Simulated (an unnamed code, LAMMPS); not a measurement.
# Settings and their price: liquid (K,Na)(Br,F) at 1400 K (358 atoms)

Density of this cell: 1.84 g/cm³. The cell holds 358 atoms: 86 K, 93 Na, 57 Br and 122 F. Its edges and angles: a = 22.331 Å, b = 22.331 Å, c = 22.331 Å, α = 90.0°, β = 90.0°, γ = 90.0°. 358 atoms (86 K, 93 Na, 57 Br, 122 F) placed at random at 1.84 g/cm³, melted at 1800 K for 10 ps at fixed volume with the Lennard-Jones and Coulomb ion parameters for SPC/E (Joung and Cheatham, J. Phys. Chem. B 112, 9020 (2008)), full charges. Snapshot at the end of a hold of 20 ps at 1400 K and fixed volume.

Geometry: as built.

Reference run: Kohn-Sham DFT, PBE, PAW (set soft_2), plane waves (unnamed code), cutoff 420 eV, Γ point, gaussian smearing of 0.05 eV.

```
r.m.s. force component                           : 0.3377 eV/Å
pressure                                         : -1.881 GPa
gap (highest filled to lowest empty level) : 2.585 eV
SCF cycles                                       : 10
time                                             : 9.9 s on 1 × NVIDIA GB200 with 32 threads of Arm Neoverse V2, shared host
```

Q: Estimate how much each variant changes the results, and its time and memory.
- functional r2SCAN (500 eV)
- functional LDA
- functional HSE06, support functions
- functional PBEsol
- functional PBE0, support functions

Differences are against the plane-wave reference (Kohn-Sham DFT, PBE, PAW (set soft_2), plane waves), whose r.m.s. force component is 0.338 eV/Å. Times are for 1 × NVIDIA GB200 with 32 threads of Arm Neoverse V2, shared host. The reference's time includes grids, which some other runs skip.

| run | Δ force, r.m.s. (meV/Å) | share of r.m.s. force (%) | Δ pressure (GPa) | Δ gap (eV) | cycles | time | host memory (GiB) |
| --- | --- | --- | --- | --- | --- | --- | --- |
| reference | - | - | - | - | 10 | 9.9 s | 4.0 |
| functional r2SCAN (500 eV) | 34.1 | 10.1 | -0.711 | 0.597 | 11 | 17 s | 5.2 |
| functional LDA | 87.2 | 25.8 | -1.76 | -0.206 | 11 | 9.2 s | 4.2 |
| functional HSE06, support functions | 31.2 | 9.25 | -0.365 | 1.10 | 31 | 1.8 min | 10 |
| functional PBEsol | 37.9 | 11.2 | -0.611 | 0.0321 | 11 | 9.3 s | 4.0 |
| functional PBE0, support functions | 31.9 | 9.44 | -0.376 | 1.84 | 34 | 2.2 min | 10 |

Among the changes of functional, dispersion, potentials or spin set against this reference that can be judged, functional LDA moves the forces most, by 87 meV/Å r.m.s. (26 %). Left aside, for changing more than the model or being in doubt: functional HSE06, support functions (31 meV/Å) and functional PBE0, support functions (32 meV/Å). The gap changes by +1.10 eV with HSE06 (besides, the program derives a nominal cutoff of 631 eV for this run, against the reference's 420 and the basis becomes support functions). 

[Logs are printed without paths, hosts, clocks, repeated set-up lines and the standing remarks that a program may print on its own settings, such as how far it seeks lower states.]

[Hosts, paths, dates, database ids (printed as entryN), source tags and the programs' standing remarks are cut or masked in the printed files.]
